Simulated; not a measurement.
# Magnetic state of EuTiO3 from several starts, part 2 of 2

Wanted: the moments of EuTiO3 and the energy of each order that was tried.

Plane-wave spin-polarised DFT; first run at PBE with U = 6 eV on Eu f and U = 3 eV on Ti d; each input names its own settings.

So far, largest site moment (μB): step 2 (order 1, typed as ferro ++) 6.83; step 3 (start 2: antiferro q=(1/2,1/2,1/2) +−+−) 6.82; step 4 (run 3 (antiferro q=(0,1/2,1/2) +−+−)) 6.82.

### 5. Start 4: antiferro q=(0,0,1/2) +−+−

Level of this step: PBE with U = 6 eV on Eu f and U = 3 eV on Ti d; plane-wave spin-polarised DFT, collinear, PAW, self-consistent single point; PAW set soft_1.

The shells start from the occupation matrices of the lowest run so far, in the hope that the orders share one orbital state.

The cell is doubled to 10 atoms to hold this order.

This run holds the same structure in another cell (b 7.810 → 3.905 Å, c 5.523 → 7.810 Å, α 45.0 → 90.0°).

input.yaml reads:

```yaml
crystal:
  lattice:
    - [3.905, 0.0, 0.0]
    - [0.0, 3.905, 0.0]
    - [0.0, 0.0, 7.81]
  atoms:
    - { symbol: Eu, position: [0.0, 0.0, 0.0], spin: 7.0 }
    - { symbol: Eu, position: [0.0, 0.0, 0.5], spin: -7.0 }
    - { symbol: Ti, position: [0.5, 0.5, 0.25], spin: 1.0 }
    - { symbol: Ti, position: [0.5, 0.5, 0.75], spin: -1.0 }
    - { symbol: O, position: [0.5, 0.5, 0.0] }
    - { symbol: O, position: [0.5, 0.5, 0.5] }
    - { symbol: O, position: [0.0, 0.5, 0.25] }
    - { symbol: O, position: [0.0, 0.5, 0.75] }
    - { symbol: O, position: [0.5, 0.0, 0.25] }
    - { symbol: O, position: [0.5, 0.0, 0.75] }
magnetization:
  spin_polarized: true
kpoints:
  mp_grid: { grid: [6, 6, 3] }
hamiltonian:
  xc: pbe
  hubbard:
    occupation_matrices:
      a0_more:
        matrix:
          - [0.9958, 0.0, 0.0, 0.0, 0.0, 0.0, 0.0]
          - [0.0, 0.9959, 0.0, 0.0, 0.0, 0.0001, 0.0]
          - [0.0, 0.0, 0.9959, 0.0, 0.0, 0.0, -0.0001]
          - [0.0, 0.0, 0.0, 0.996, 0.0, 0.0, 0.0]
          - [0.0, 0.0, 0.0, 0.0, 0.9768, 0.0, 0.0]
          - [0.0, 0.0001, 0.0, 0.0, 0.0, 0.9959, 0.0]
          - [0.0, 0.0, -0.0001, 0.0, 0.0, 0.0, 0.9959]
      a0_less:
        matrix:
          - [0.002, 0.0, 0.0, 0.0, 0.0, 0.0, 0.0]
          - [0.0, 0.0037, 0.0, 0.0, 0.0, 0.0013, 0.0]
          - [0.0, 0.0, 0.0037, 0.0, 0.0, 0.0, -0.0013]
          - [0.0, 0.0, 0.0, 0.0048, 0.0, 0.0, 0.0]
          - [0.0, 0.0, 0.0, 0.0, 0.002, 0.0, 0.0]
          - [0.0, 0.0013, 0.0, 0.0, 0.0, 0.003, 0.0]
          - [0.0, 0.0, -0.0013, 0.0, 0.0, 0.0, 0.003]
      a1_more:
        matrix:
          - [0.2908, 0.0, 0.0, 0.0, 0.0]
          - [0.0, 0.1794, 0.0, 0.0, 0.0]
          - [0.0, 0.0, 0.1794, 0.0, 0.0]
          - [0.0, 0.0, 0.0, 0.2908, 0.0]
          - [0.0, 0.0, 0.0, 0.0, 0.1794]
      a1_less:
        matrix:
          - [0.289, 0.0, 0.0, 0.0, 0.0]
          - [0.0, 0.1654, 0.0, 0.0, 0.0]
          - [0.0, 0.0, 0.1654, 0.0, 0.0]
          - [0.0, 0.0, 0.0, 0.289, 0.0]
          - [0.0, 0.0, 0.0, 0.0, 0.1654]
    sites:
      - { site: 0, l: f, u_eff: 6.0, starting_ns: [{ spin: up, occupation_matrix: a0_more }, { spin: down, occupation_matrix: a0_less }] }
      - { site: 1, l: f, u_eff: 6.0, starting_ns: [{ spin: up, occupation_matrix: a0_less }, { spin: down, occupation_matrix: a0_more }] }
      - { site: 2, l: d, u_eff: 3.0, starting_ns: [{ spin: up, occupation_matrix: a1_more }, { spin: down, occupation_matrix: a1_less }] }
      - { site: 3, l: d, u_eff: 3.0, starting_ns: [{ spin: up, occupation_matrix: a1_less }, { spin: down, occupation_matrix: a1_more }] }
    projectors: ortho-atomic
  pseudopotentials: { kind: paw, paw: { folder: soft_1 } }
scf:
  occupations: { method: fermi_dirac, width: 0.05 }
  lower_state_search: "off"
checkpoint:
  write: ground.run
  compress: false
  write_wavefunctions: false
  write_every: 100000
```

Command:

```sh
> dft run input.yaml --threads 4 --pin off --max-ram 8192MiB --backend cpu --events-out ev --progress --plain --runs-dir out
```

Numbers of over 12 decimals in the logs are rounded to 6 here.

The program printed:

```text
[...]
Crystal: 10 atoms, lattice volume = 119.095 Å³
Basis set: ecut = 420 eV, 2355 PW (Γ)
Bands: 66, of which v1, the nominal top of the filled ones, is band 47 counted from 1 (46 counted from 0)
Symmetry: 8 space group operations
[...]
k-points: 20 of 108 (time reversal used)
[...]
Starting moments: Σ|m| = 16 μB on 4 of 10 sites
[...]
Free energy (F): -25948.226318 eV
[...]
Internal energy: -25948.226290 eV  (E = F + TS)
E sigma→0 (E₀):  -25948.226304 eV
Entropy (-TS):   -0.000028 eV (-0.003 meV/atom)
Fermi energy:    13.335378 eV
[...]
--- Specified on-site occupations, and those of the state reported ---
  electrons in the specified blocks: 18.3368 specified, 18.3356 found
[...]
Occupation matrices written to <dir>
[key lines of the parts left out:]
SCF converged after 14 iterations
Magnetization: 0.0000 μB (47.0000 up, 47.0000 down)
```

It took 8 s on 4 threads of Arm Neoverse V2, shared host; peak memory 0.6 GiB.

The run ends antiferromagnetic, with moments up to 6.82 μB; some typed moments fell under 0.15 μB, 0.418 meV an atom above the first run in free energy.

### 6. Run 5 (ferri +−)

To compare like with like, the orbital state of the lowest run so far is carried over.

input.yaml: that of step 5 with these lines changed.

```diff
@@ -4,14 +4,9 @@
     - [0.0, 3.905, 0.0]
-    - [0.0, 0.0, 7.81]
+    - [0.0, 0.0, 3.905]
   atoms:
     - { symbol: Eu, position: [0.0, 0.0, 0.0], spin: 7.0 }
-    - { symbol: Eu, position: [0.0, 0.0, 0.5], spin: -7.0 }
-    - { symbol: Ti, position: [0.5, 0.5, 0.25], spin: 1.0 }
-    - { symbol: Ti, position: [0.5, 0.5, 0.75], spin: -1.0 }
+    - { symbol: Ti, position: [0.5, 0.5, 0.5], spin: -1.0 }
     - { symbol: O, position: [0.5, 0.5, 0.0] }
-    - { symbol: O, position: [0.5, 0.5, 0.5] }
-    - { symbol: O, position: [0.0, 0.5, 0.25] }
-    - { symbol: O, position: [0.0, 0.5, 0.75] }
-    - { symbol: O, position: [0.5, 0.0, 0.25] }
-    - { symbol: O, position: [0.5, 0.0, 0.75] }
+    - { symbol: O, position: [0.0, 0.5, 0.5] }
+    - { symbol: O, position: [0.5, 0.0, 0.5] }
 magnetization:
@@ -19,3 +14,3 @@
 kpoints:
-  mp_grid: { grid: [6, 6, 3] }
+  mp_grid: { grid: [6, 6, 6] }
 hamiltonian:
@@ -58,5 +53,3 @@
       - { site: 0, l: f, u_eff: 6.0, starting_ns: [{ spin: up, occupation_matrix: a0_more }, { spin: down, occupation_matrix: a0_less }] }
-      - { site: 1, l: f, u_eff: 6.0, starting_ns: [{ spin: up, occupation_matrix: a0_less }, { spin: down, occupation_matrix: a0_more }] }
-      - { site: 2, l: d, u_eff: 3.0, starting_ns: [{ spin: up, occupation_matrix: a1_more }, { spin: down, occupation_matrix: a1_less }] }
-      - { site: 3, l: d, u_eff: 3.0, starting_ns: [{ spin: up, occupation_matrix: a1_less }, { spin: down, occupation_matrix: a1_more }] }
+      - { site: 1, l: d, u_eff: 3.0, starting_ns: [{ spin: up, occupation_matrix: a1_less }, { spin: down, occupation_matrix: a1_more }] }
     projectors: ortho-atomic
```

The program printed:

```text
[...]
Crystal: 5 atoms, lattice volume = 59.547 Å³
Basis set: ecut = 420 eV, 1189 PW (Γ)
Bands: 33, of which v1, the nominal top of the filled ones, is band 24 counted from 1 (23 counted from 0)
Symmetry: 16 space group operations
k-points: 40 of 216
[...]
Starting moments: Σ|m| = 8 μB on 2 of 5 sites
[...]
Free energy (F): -12974.115250 eV
[...]
Internal energy: -12974.115221 eV  (E = F + TS)
E sigma→0 (E₀):  -12974.115235 eV
Entropy (-TS):   -0.000030 eV (-0.006 meV/atom)
Fermi energy:    13.356769 eV
[...]
--- Specified on-site occupations, and those of the state reported ---
  electrons in the specified blocks: 9.1684 specified, 9.1668 found
[...]
Occupation matrices written to <dir>
[key lines of the parts left out:]
SCF converged after 15 iterations
Magnetization: 7.0000 μB (27.0000 up, 20.0000 down)
```

Wall time 4.5 s (4 threads); peak memory 0.44 GiB; 16 s of CPU time.

The run ends ferromagnetic, with moments up to 6.83 μB; some typed moments fell under 0.15 μB.

### 7. Ranking

Lowest of the starts tried; no proof of the ground state; magnetic atoms are those with over 0.25 μB in the lowest state with moments; «order kept» is no where a typed moment turned over or fell under 0.15 μB. Ranking, by row:

```
                   typed order        final state  order kept  energy over the lowest (meV an atom)  energy (meV a magnetic atom)  largest moment (μB)  net moment (μB a cell)  atoms
                      ferro ++      ferromagnetic          no                                     0                             0                6.825                       7      5
                      ferri +-      ferromagnetic          no                                     0                             0                6.825                       7      5
antiferro q=(1/2,1/2,1/2) +-+-  antiferromagnetic          no                                 0.366                          1.83                6.822                       0     10
    antiferro q=(0,0,1/2) +-+-  antiferromagnetic          no                                 0.418                         2.091                6.824                       0     10
  antiferro q=(0,1/2,1/2) +-+-  antiferromagnetic          no                                 0.576                         2.878                6.824                       0     10
```

### 8. Results

```json
{
 "lowest state found": "ferromagnetic (typed ferro ++)",
 "largest site moment in that state": "6.83 μB",
 "net moment a cell in that state": "7 μB",
 "next state": "antiferromagnetic, 1.83 meV a magnetic atom higher"
}
```

In words: Of the runs that finished, the ferromagnetic state from the start «ferro ++» lies lowest, with moments up to 6.83 μB, 1.8 meV a magnetic atom below the next, an antiferromagnetic state. The two lowest states lie so close that the mesh, the functional or spin–orbit coupling could swap them.

Caveats: Only 4 distinct collinear end states were compared; further patterns, canted and longer-period orders are not in the ranking. The cell is a database entry; whether it is the phase that this substance takes at low temperature was not checked, so the results belong to this structure alone. The 4f shell is half filled, so it carries no orbital moment to first order.

[Logs and program files are shortened in this print: banners, set-up blocks, solver, clock and traceback lines can be left out without a mark of their own.]

[Logs are printed without paths, hosts, clocks, repeated set-up lines and the standing remarks that a program may print on its own settings, such as how far it seeks lower states.]

[Hosts, paths, dates, database ids (printed as entryN), source tags and the programs' standing remarks are cut or masked in the printed files.]

[Where a cell is said to come from a database of computed structures, the database is the Materials Project.]
